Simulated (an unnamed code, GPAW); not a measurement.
# How TeAs2S2 (model structure) absorbs and reflects light

Wanted: where TeAs2S2 (model structure) starts to absorb, how strongly, and its refractive index. The cell was made here by substitution or stacking, whether or not such a phase is known. It was built so: All Bi replaced by As and Se replaced by S in the R-3m structure of Bi2TeSe2. The cell is first relaxed with the unnamed code.

Main program and level: GPAW 26.7.0; DFT, PBE, plane-wave PAW (GPAW data sets), scalar-relativistic, RPA, optical limit.

### 1. Starting point

The structure is trigonal, space group R-3m (No. 166). The conventional cell has a = 3.691 Å, b = 3.691 Å, c = 25.713 Å, α = 90.00°, β = 90.00°, γ = 120.00°. Nearest to Te lie 6 As at 2.70 Å. As has 3 S at 2.59 Å and 3 Te at 2.70 Å nearest. Nearest to S lie 3 As at 2.59 Å. All Bi replaced by As and Se replaced by S in the R-3m structure of Bi2TeSe2. Farther neighbours and most contacts between anions are not listed.

### 2. Relaxation

The structure was built or cut out here, so it is relaxed before any spectrum is computed.

This step: DFT, PBE, plane-wave PAW, default files, scalar-relativistic, relaxation (unnamed code).

Contents of input.yaml:

```yaml
crystal:
  lattice:
    - [1.8457332324, 1.0656345786, 8.57106212]
    - [-1.8457332324, 1.0656345786, 8.57106212]
    - [0.0, -2.1312691572, 8.57106212]
  atoms:
    - { symbol: Te, position: [0.0, 0.0, 0.0] }
    - { symbol: As, position: [0.60194, 0.60194, 0.60194] }
    - { symbol: As, position: [0.39806, 0.39806, 0.39806] }
    - { symbol: S, position: [0.7884, 0.7884, 0.7884] }
    - { symbol: S, position: [0.2116, 0.2116, 0.2116] }
kpoints:
  mp_grid: { grid: [7, 7, 7] }
scf:
  occupations: { method: fermi_dirac, width: 0.05 }
hamiltonian:
  xc: pbe
output:
  forces: true
  stress: true
relax:
  f_tol: 0.02
  max_steps: 50
  cell: {}
```

Started as:

```bash
dft run input.yaml --threads 1 --pin off --max-ram 4096MiB --backend cpu --events-out ev --progress --plain --runs-dir out
```

Numbers of over 12 decimals in the logs are rounded to 6 here.

The log of the run:

```text
basis.fft_grid_basis auto: the FFT boxes are laid along the combinations [[1, 0, -1], [0, 1, -1], [0, 0, 1]] of the cell's own vectors, 3.691, 3.691 and 8.832 Å long. The dense box has 25×25×60 points. Along the cell's own vectors, as sized, it would have 60×60×60, 5.76 times as many. Of the 12 symmetry operations that the crystal satisfies within crystal.symmetry.tolerance (time reversal apart; of a slab, those that [...]
Engine: dft, aarch64-unknown-linux-gnu
Pseudopotentials: kind: paw
Pseudopotential: Te, paw, valence charge 16, recommended cutoff 420 eV (normal), Te.paw
Pseudopotential: As, paw, valence charge 15, recommended cutoff 420 eV (normal), As.paw
Pseudopotential: S, paw, valence charge 6, recommended cutoff 420 eV (normal), S.paw
Functional definition: PBE
  parameter kappa = 0.804
  parameter beta = 0.066725
  exchange = pbe_x(kappa = kappa, mu = beta*pi^2/3)
  correlation = pbe_c(beta = beta)
Crystal: 5 atoms, lattice volume = 101.149 Å³
Basis set: ecut = 420 eV, 1967 PW (Γ), FFT grids on a1−a3, a2−a3, a3, exchange–correlation on 50×50×120 points (8 copies of the dense FFT grid, shifted against one another)
Bands: 35, of which v1, the nominal top of the filled ones, is band 29 counted from 1 (28 counted from 0)
Symmetry: 12 space group operations
Space group: R-3m (ITA 166), of the structure as read, at distance tolerance 4.7e-5 Å
k-points: 44 of 343
Non-local potential: Te, projectors of the file, l = 0: 2, l = 1: 2, l = 2: 2, l = 3: 2
Non-local potential: As, projectors of the file, l = 0: 2, l = 1: 2, l = 2: 3, l = 3: 1
Non-local potential: S, projectors of the file, l = 0: 2, l = 1: 2, l = 2: 2
PAW form: soft (Blöchl's): semilocal exchange-correlation on the pseudo side does not see the compensation charge
PAW one-centre angular grid: Te, 590 points (default); XC on 64 Gauss nodes
PAW one-centre angular grid: As, 590 points (default); XC on 64 Gauss nodes
PAW one-centre angular grid: S, 110 points (default); XC on 64 Gauss nodes
Initial density: superposition of atomic densities (neutral atoms: chi_scale 0, normalization atom), corrected by the library's trained network
Initial wavefunctions: pseudopotential atomic-orbital guess
Functional: x = pbe(κ = 0.804, μ = 0.219515), c = pbe(β = 0.066725)
SCF iter   1: F=—  HF=-18495.105296 eV  |F-HF|=—  |Δ(HF+E_count)|=         —  Δρ=3.15e-3  dr2=5.30e-2  ethr=1.77e-3  ⟨swp⟩=7.0  Hψ=6536  notcnv=0
preconditioner: auto → Kerker (q_TF=auto, 2.487 Å⁻¹)  [metal: Δε(μ)=0.088 eV  Ē_g=9.303 eV  σ=0.050 eV  W_gap=0.41  n_scr=30 (ndim 8)  ℏωp=19.5 eV  f_vac=0.008  D(μ)=0.21/eV (n_scr^D=0)]
SCF iter   2: F=—  HF=-18495.101371 eV  |F-HF|=—  |Δ(HF+E_count)|=   3.92e-3  Δρ=1.79e-3  dr2=1.91e-2  ethr=9.14e-5  ⟨swp⟩=1.6  Hψ=1937  notcnv=0
SCF iter   3: F=—  HF=-18495.099918 eV  |F-HF|=—  |Δ(HF+E_count)|=   1.45e-3  Δρ=4.23e-4  dr2=8.87e-4  ethr=3.30e-5  ⟨swp⟩=1.8  Hψ=1602  notcnv=0
SCF iter   4: F=—  HF=-18495.099723 eV  |F-HF|=—  |Δ(HF+E_count)|=   1.95e-4  Δρ=2.23e-4  dr2=3.17e-4  ethr=1.53e-6  ⟨swp⟩=2.6  Hψ=2685  notcnv=0
SCF iter   5: F=—  HF=-18495.099675 eV  |F-HF|=—  |Δ(HF+E_count)|=   4.82e-5  Δρ=1.05e-4  dr2=1.80e-5  ethr=5.47e-7  ⟨swp⟩=2.0  Hψ=2778  notcnv=0
SCF iter   6: F=—  HF=-18495.099754 eV  |F-HF|=—  |Δ(HF+E_count)|=   7.86e-5  Δρ=5.91e-5  dr2=5.02e-6  ethr=3.10e-8  ⟨swp⟩=2.0  Hψ=2604  notcnv=0
SCF iter   7: F=—  HF=-18495.099753 eV  |F-HF|=—  |Δ(HF+E_count)|=   3.56e-7  Δρ=1.65e-5  dr2=1.05e-6  ethr=8.65e-9  ⟨swp⟩=2.0  Hψ=2797  notcnv=0
SCF iter   8: F=—  HF=-18495.099754 eV  |F-HF|=—  |Δ(HF+E_count)|=   1.30e-7  Δρ=5.90e-6  dr2=1.04e-7  ethr=1.80e-9  ⟨swp⟩=3.0  Hψ=2712  notcnv=0
SCF iter   9: F=-18495.099754 eV  HF=-18495.099754 eV  |F-HF|=2.91e-9  |Δ(HF+E_count)|=   3.02e-8  Δρ=1.78e-6  dr2=8.10e-9  ethr=1.72e-10  ⟨swp⟩=4.0  Hψ=4892  notcnv=0
SCF 1 converged in 9 iterations: F = -18495.099754 eV  dr2 = 8.10e-9
  greatest PAW one-centre occupation: 1.000 electrons in one spin orbital (limit 2), on the As atom at site 2 (counted from 0), in its partial waves of l = 2
relax step   1: F+E_penalty+E_count = -18495.09975359 eV  Δ(F+E_penalty+E_count) = +0.000e0 eV  max|allowed force component| = 2.885e0 eV/Å  Δτ_max = 0.0000 Å  P = +11.047 GPa  Ω = 101.149 Å³  (9 SCF iters, dr2 threshold 1.00e-7 eV, accepted)
Crystal: 5 atoms, lattice volume = 110.621 Å³
Basis set: ecut = 420 eV, 2171 PW (Γ), FFT grids on a1−a3, a2−a3, a3, exchange–correlation on 50×50×120 points (8 copies of the dense FFT grid, shifted against one another)
Initial density: handed on by an earlier stage of this run
Initial wavefunctions: those handed on with the density
iter 1 solved again at ethr=3.23e-4 eV; its pass at ethr=3.10e-3 eV (dr2=1.87e-1 eV) is discarded
SCF iter   1: F=—  HF=-18496.093793 eV  |F-HF|=—  |Δ(HF+E_count)|=         —  Δρ=8.54e-3  dr2=1.94e-1  ethr=3.23e-4  ⟨swp⟩=1.0  Hψ=8135  notcnv=0
preconditioner: auto → Resta (q_TF=auto, 2.450 Å⁻¹)  ε∞=5.4  [insulator: Δε(μ)=0.677 eV  Ē_g=8.869 eV  σ=0.050 eV  W_gap=1.00  n_scr=30 (ndim 8)  ℏωp=18.7 eV  f_vac=0.011  D(μ)=0.00/eV (n_scr^D=0)  ε∞_Penn≈5.4]
SCF iter   2: F=—  HF=-18496.061060 eV  |F-HF|=—  |Δ(HF+E_count)|=   3.27e-2  Δρ=4.52e-3  dr2=3.23e-2  ethr=3.23e-4  ⟨swp⟩=2.8  Hψ=2026  notcnv=0  defer=2
SCF iter   3: F=—  HF=-18496.057925 eV  |F-HF|=—  |Δ(HF+E_count)|=   3.13e-3  Δρ=1.53e-3  dr2=5.93e-3  ethr=5.58e-5  ⟨swp⟩=2.1  Hψ=2029  notcnv=0  defer=2
SCF iter   4: F=—  HF=-18496.057955 eV  |F-HF|=—  |Δ(HF+E_count)|=   2.99e-5  Δρ=7.40e-4  dr2=9.76e-4  ethr=1.02e-5  ⟨swp⟩=2.6  Hψ=2300  notcnv=0  defer=2
SCF iter   5: F=—  HF=-18496.058110 eV  |F-HF|=—  |Δ(HF+E_count)|=   1.55e-4  Δρ=1.84e-4  dr2=6.39e-5  ethr=1.68e-6  ⟨swp⟩=2.1  Hψ=1888  notcnv=0  defer=2
SCF iter   6: F=—  HF=-18496.058092 eV  |F-HF|=—  |Δ(HF+E_count)|=   1.75e-5  Δρ=5.88e-5  dr2=3.46e-6  ethr=1.10e-7  ⟨swp⟩=2.0  Hψ=2813  notcnv=0  defer=2
SCF iter   7: F=—  HF=-18496.058095 eV  |F-HF|=—  |Δ(HF+E_count)|=   3.40e-6  Δρ=1.80e-5  dr2=4.74e-7  ethr=8.62e-10  ⟨swp⟩=5.0  Hψ=6000  notcnv=0
SCF iter   8: F=-18496.058096 eV  HF=-18496.058096 eV  |F-HF|=6.42e-8  |Δ(HF+E_count)|=   1.45e-7  Δρ=7.17e-6  dr2=6.76e-8  ethr=8.18e-10  ⟨swp⟩=4.0  Hψ=5544  notcnv=0
SCF 2 converged in 8 iterations: F = -18496.058096 eV  dr2 = 6.76e-8
relax step   2: F+E_penalty+E_count = -18496.05809562 eV  Δ(F+E_penalty+E_count) = -9.583e-1 eV  max|allowed force component| = 1.319e-1 eV/Å  Δτ_max = 0.1960 Å  P = +2.611 GPa  Ω = 110.621 Å³  energy of the carried Pulay correction = -1.281e-3 eV  (8 SCF iters, dr2 threshold 5.00e-7 eV, accepted)
Crystal: 5 atoms, lattice volume = 117.650 Å³
[...]
SCF 3 converged in 7 iterations: F = -18496.132656 eV  dr2 = 4.73e-7
relax step   3: F+E_penalty+E_count = -18496.13265634 eV  Δ(F+E_penalty+E_count) = -7.456e-2 eV  max|allowed force component| = 8.000e-2 eV/Å  Δτ_max = 0.1103 Å  P = +0.204 GPa  Ω = 117.650 Å³  energy of the carried Pulay correction = -2.161e-3 eV  (7 SCF iters, dr2 threshold 5.00e-7 eV, accepted)
[... from here on, the SCF cycles and remarks between the steps are left out ...]
relax step   4: F+E_penalty+E_count = -18496.14920578 eV  Δ(F+E_penalty+E_count) = -1.655e-2 eV  max|allowed force component| = 9.194e-2 eV/Å  Δτ_max = 0.0376 Å  P = -0.075 GPa  Ω = 119.585 Å³  energy of the carried Pulay correction = -2.393e-3 eV  (7 SCF iters, dr2 threshold 5.00e-7 eV, accepted)
relax step   5: F+E_penalty+E_count = -18496.15508548 eV  Δ(F+E_penalty+E_count) = -5.880e-3 eV  max|allowed force component| = 5.763e-2 eV/Å  Δτ_max = 0.0613 Å  P = +0.046 GPa  Ω = 121.504 Å³  energy of the carried Pulay correction = -2.620e-3 eV  (7 SCF iters, dr2 threshold 5.00e-7 eV, accepted)
relax step   6: F+E_penalty+E_count = -18496.15561072 eV  Δ(F+E_penalty+E_count) = -5.252e-4 eV  max|allowed force component| = 3.469e-2 eV/Å  Δτ_max = 0.0191 Å  P = -0.079 GPa  Ω = 122.333 Å³  energy of the carried Pulay correction = -2.716e-3 eV  (6 SCF iters, dr2 threshold 2.08e-7 eV, accepted)
relax step   7: F+E_penalty+E_count = -18496.15578612 eV  Δ(F+E_penalty+E_count) = -1.754e-4 eV  max|allowed force component| = 1.533e-3 eV/Å  Δτ_max = 0.0038 Å  P = +0.009 GPa  Ω = 122.334 Å³  energy of the carried Pulay correction = -2.717e-3 eV  (5 SCF iters, dr2 threshold 7.52e-8 eV, accepted)
relax step   8: F+E_penalty+E_count = -18496.16532549 eV  Δ(F+E_penalty+E_count) = -9.539e-3 eV  max|allowed force component| = 1.058e-3 eV/Å  Δτ_max = 0.0000 Å  P = +0.143 GPa  Ω = 122.334 Å³  stress off target by 3.22e-1 GPa  SCF on the basis re-selected at this cell (its energy is not comparable with the rows above)  (7 SCF iters)
relax step   9: F+E_penalty+E_count = -18496.16791931 eV  Δ(F+E_penalty+E_count) = -2.594e-3 eV  max|allowed force component| = 8.611e-3 eV/Å  Δτ_max = 0.0384 Å  P = -0.002 GPa  Ω = 124.213 Å³  energy of the carried Pulay correction = -1.994e-4 eV  (7 SCF iters, dr2 threshold 2.59e-7 eV, accepted)
relax step  10: F+E_penalty+E_count = -18496.16863219 eV  Δ(F+E_penalty+E_count) = -7.129e-4 eV  max|allowed force component| = 6.546e-3 eV/Å  Δτ_max = 0.0165 Å  P = +0.012 GPa  Ω = 124.878 Å³  energy of the carried Pulay correction = -2.755e-4 eV  (7 SCF iters, dr2 threshold 2.44e-8 eV, accepted)
relax step  11: F+E_penalty+E_count = -18496.16960064 eV  Δ(F+E_penalty+E_count) = -9.685e-4 eV  max|allowed force component| = 4.019e-3 eV/Å  Δτ_max = 0.0550 Å  P = +0.043 GPa  Ω = 127.216 Å³  energy of the carried Pulay correction = -5.677e-4 eV  (8 SCF iters, dr2 threshold 1.37e-8 eV, accepted)
relax step  12: F+E_penalty+E_count = -18496.16960427 eV  Δ(F+E_penalty+E_count) = -3.628e-6 eV  max|allowed force component| = 2.845e-3 eV/Å  Δτ_max = 0.0163 Å  P = +0.010 GPa  Ω = 128.030 Å³  energy of the carried Pulay correction = -6.788e-4 eV  (7 SCF iters, dr2 threshold 1.13e-8 eV, accepted)
relax step  13: F+E_penalty+E_count = -18496.16955810 eV  Δ(F+E_penalty+E_count) = +4.617e-5 eV  max|allowed force component| = 3.589e-3 eV/Å  Δτ_max = 0.0084 Å  P = +0.004 GPa  Ω = 128.418 Å³  energy of the carried Pulay correction = -7.335e-4 eV  (9 SCF iters, accepted)
iter 1 solved again at ethr=1.22e-7 eV; its pass at ethr=3.10e-3 eV (dr2=7.09e-5 eV) is discarded
SCF iter   1: F=—  HF=-18496.169361 eV  |F-HF|=—  |Δ(HF+E_count)|=         —  Δρ=1.56e-4  dr2=9.20e-7  ethr=1.22e-7  ⟨swp⟩=3.3  Hψ=10567  notcnv=0
preconditioner: auto → Resta (q_TF=auto, 2.390 Å⁻¹)  ε∞=5.0  [insulator: Δε(μ)=0.869 eV  Ē_g=8.637 eV  σ=0.050 eV  W_gap=1.00  n_scr=36 (ndim 8)  ℏωp=17.3 eV  f_vac=0.129  D(μ)=0.00/eV (n_scr^D=0)  ε∞_Penn≈5.0]
SCF iter   2: F=—  HF=-18496.170049 eV  |F-HF|=—  |Δ(HF+E_count)|=   6.89e-4  Δρ=7.92e-5  dr2=2.82e-7  ethr=1.59e-9  ⟨swp⟩=2.1  Hψ=2821  notcnv=0
SCF iter   3: F=—  HF=-18496.170259 eV  |F-HF|=—  |Δ(HF+E_count)|=   2.09e-4  Δρ=1.72e-5  dr2=3.51e-8  ethr=4.86e-10  ⟨swp⟩=2.0  Hψ=2147  notcnv=0
SCF iter   4: F=—  HF=-18496.170268 eV  |F-HF|=—  |Δ(HF+E_count)|=   9.67e-6  Δρ=2.45e-6  dr2=7.64e-9  ethr=6.05e-11  ⟨swp⟩=2.0  Hψ=2684  notcnv=0
SCF iter   5: F=—  HF=-18496.170269 eV  |F-HF|=—  |Δ(HF+E_count)|=   1.03e-7  Δρ=7.10e-7  dr2=6.37e-10  ethr=1.32e-11  ⟨swp⟩=2.0  Hψ=1817  notcnv=0
SCF iter   6: F=—  HF=-18496.170269 eV  |F-HF|=—  |Δ(HF+E_count)|=   4.55e-9  Δρ=2.87e-7  dr2=5.09e-11  ethr=1.10e-12  ⟨swp⟩=2.2  Hψ=1943  notcnv=0
SCF iter   7: F=-18496.170269 eV  HF=-18496.170269 eV  |F-HF|=1.46e-11  |Δ(HF+E_count)|=   1.90e-9  Δρ=3.62e-8  dr2=6.15e-12  ethr=1.00e-12  ⟨swp⟩=4.0  Hψ=4880  notcnv=0
SCF 14 converged in 7 iterations: F = -18496.170269 eV  dr2 = 6.15e-12
relax step  14: F+E_penalty+E_count = -18496.17026856 eV  Δ(F+E_penalty+E_count) = -7.105e-4 eV  max|allowed force component| = 3.537e-3 eV/Å  Δτ_max = 0.0000 Å  P = -0.000 GPa  Ω = 128.418 Å³  stress off target by 1.79e-2 GPa  SCF on the basis re-selected at this cell (its energy is not comparable with the rows above)  (7 SCF iters)
basis re-selected at this cell: Δ(F+E_penalty+E_count) = -7.105e-4 eV, ΔP = -0.004 GPa vs the last step (what re-selecting the basis moved, of the pressure what is left beyond the Pulay correction that the steps carried, after the strain that the cell walked since its last selection, with what the two solves' SCF thresholds leave and, on support functions, any second-order correction that the steps lacked; it is no m [...]
SCF converged after 7 iterations
Free energy (F): -18496.170269 eV
Harris-Foulkes:  -18496.170269 eV  (|F-HF|=1.46e-11)
Internal energy: -18496.170241 eV  (E = F + TS)
E sigma→0 (E₀):  -18496.170255 eV
Entropy (-TS):   -0.000028 eV (-0.006 meV/atom)
Fermi energy:    7.183558 eV
--- Per-component energies (eV) ---
  E_band       = -855.446957
  E_kinetic    = 592.561919
  E_local      = -8087.465990  (includes V_loc(G=0)·N_el)
  E_nonlocal   = -1594.108175
  E_hartree    = 4294.892936
  E_xc         = -474.834989
  E_vxc        = -434.390695  (∫ρ·V_xc dr)
  E_paw        = -9530.618254  (= ΣΔE_a)
  E_vpaw       = 78.170109  (= ΣTr[D̂ρ^β])
  E_aug_tail   = -0.000179  (compensation charges beyond the density's cutoff)
  E_ewald      = -3696.597510
  E_smearing   = -0.000028  (= −TS)
  E_closure    = -0.000000  (closes the sum)
  Σ components = -18496.170269   (vs F -18496.170269, Δ=0.00e0)
--- Forces (eV/Å), atoms counted from 1 ---
  atom   1  Te     0.00000000     0.00000000    -0.00000000
  atom   2  As     0.00000000    -0.00000000    -0.00353661
  atom   3  As     0.00000000     0.00000000     0.00353661
  atom   4  S      0.00000000    -0.00000000    -0.00008357
  atom   5  S      0.00000000     0.00000000     0.00008357
  max |Σ_I F_I| component: 4.61e-19 eV/Å
--- Stress (GPa, compression-positive) ---
       -0.009513       0.000000      -0.000000
        0.000000      -0.009513       0.000000
       -0.000000       0.000000       0.017908
  P = ⅓ Tr σ = -0.0004 GPa (-0.004 kbar)
--- Relaxed structure (12 steps of the walk, 12 accepted, 2 SCFs on fresh bases) ---
  F+E_penalty+E_count = -18496.17026856 eV   max|allowed force component| = 3.537e-3 eV/Å   (the final SCF, on the basis selected at the relaxed cell)
  cell:  # Å, volume = 128.4177 Å³
    - [1.897686, 1.095630, 10.294028]
    - [-1.897686, 1.095630, 10.294028]
    - [0, -2.191259, 10.294028]
  atoms:
    - { symbol: Te, position: [3.2045567575817974e-19, 3.204556757581808e-19, 3.2045567575818124e-19] }
    - { symbol: As, position: [0.602231, 0.602231, 0.602231] }
    - { symbol: As, position: [0.397769, 0.397769, 0.397769] }
    - { symbol: S, position: [0.772924, 0.772924, 0.772924] }
    - { symbol: S, position: [0.227076, 0.227076, 0.227076] }
```

Wall time 1.8 min (1 thread of Arm Neoverse V2, shared host); peak memory 0.48 GiB.

Relaxation path:

| step | energy less that of the first step (eV) | largest force component (eV/Å) | pressure (GPa) | volume (Å³) |
| --- | --- | --- | --- | --- |
| 1 | 0.0000 | 2.8851 | 11.05 | 101.15 |
| 2 | -0.9583 | 0.1319 | 2.61 | 110.62 |
| 3 | -1.0329 | 0.0800 | 0.20 | 117.65 |
| 4 | -1.0495 | 0.0919 | -0.07 | 119.58 |
| 5 | -1.0553 | 0.0576 | 0.05 | 121.50 |
| 6 | -1.0559 | 0.0347 | -0.08 | 122.33 |
| 7 | -1.0560 | 0.0015 | 0.01 | 122.33 |
| 8* | -1.0656 | 0.0011 | 0.14 | 122.33 |
| 9 | -1.0682 | 0.0086 | 0.00 | 124.21 |
| 10 | -1.0689 | 0.0065 | 0.01 | 124.88 |
| 11 | -1.0698 | 0.0040 | 0.04 | 127.22 |
| 12 | -1.0698 | 0.0028 | 0.01 | 128.03 |
| 13 | -1.0698 | 0.0036 | 0.00 | 128.42 |
| 14* | -1.0705 | 0.0035 | 0.00 | 128.42 |

Relaxation steps marked * repeat the geometry before them on a plane-wave basis chosen anew for their cell, so energy and pressure can jump there.

The run keeps the 12 symmetry operations that it works with, so distortions that break them were not tested.

| cell as run | before | after | change |
| --- | --- | --- | --- |
| a (Å) | 8.832 | 10.525 | +19.2 % |
| b (Å) | 8.832 | 10.525 | +19.2 % |
| c (Å) | 8.832 | 10.525 | +19.2 % |
| α (°) | 24.13 | 20.78 | -13.9 % |
| β (°) | 24.13 | 20.78 | -13.9 % |
| γ (°) | 24.13 | 20.78 | -13.9 % |
| volume (Å³/atom) | 20.23 | 25.68 | +27.0 % |

The atoms that moved most (Å, as changes of fractional coordinates times the final cell):

| atom | dx | dy | dz | length |
| --- | --- | --- | --- | --- |
| S4 | 0.000 | 0.000 | -0.478 | 0.478 |
| S5 | 0.000 | 0.000 | 0.478 | 0.478 |
| As3 | 0.000 | 0.000 | -0.009 | 0.009 |
| As2 | 0.000 | 0.000 | 0.009 | 0.009 |

Final coordinates:

```
Te As S
1.0
     1.89769    1.09563   10.29403
    -1.89769    1.09563   10.29403
     0.00000   -2.19126   10.29403
Te As S
1 2 2
Cartesian
  0.0000 0.0000 0.0000
  0.0000 0.0000 18.5982
  0.0000 0.0000 12.2839
  0.0000 0.0000 23.8695
  0.0000 0.0000 7.0126
```

The relaxation ends with a largest force component of 0.0035 eV/Å and a pressure of 0.00 GPa.

[end of part 1 of 2]

[Machine, clock and banner lines and Python warnings are left out of the logs.]

[Logs are printed without paths, hosts, clocks, repeated set-up lines and the standing remarks that a program may print on its own settings, such as how far it seeks lower states.]

[Hosts, paths, dates, database ids (printed as entryN), source tags and the programs' standing remarks are cut or masked in the printed files.]
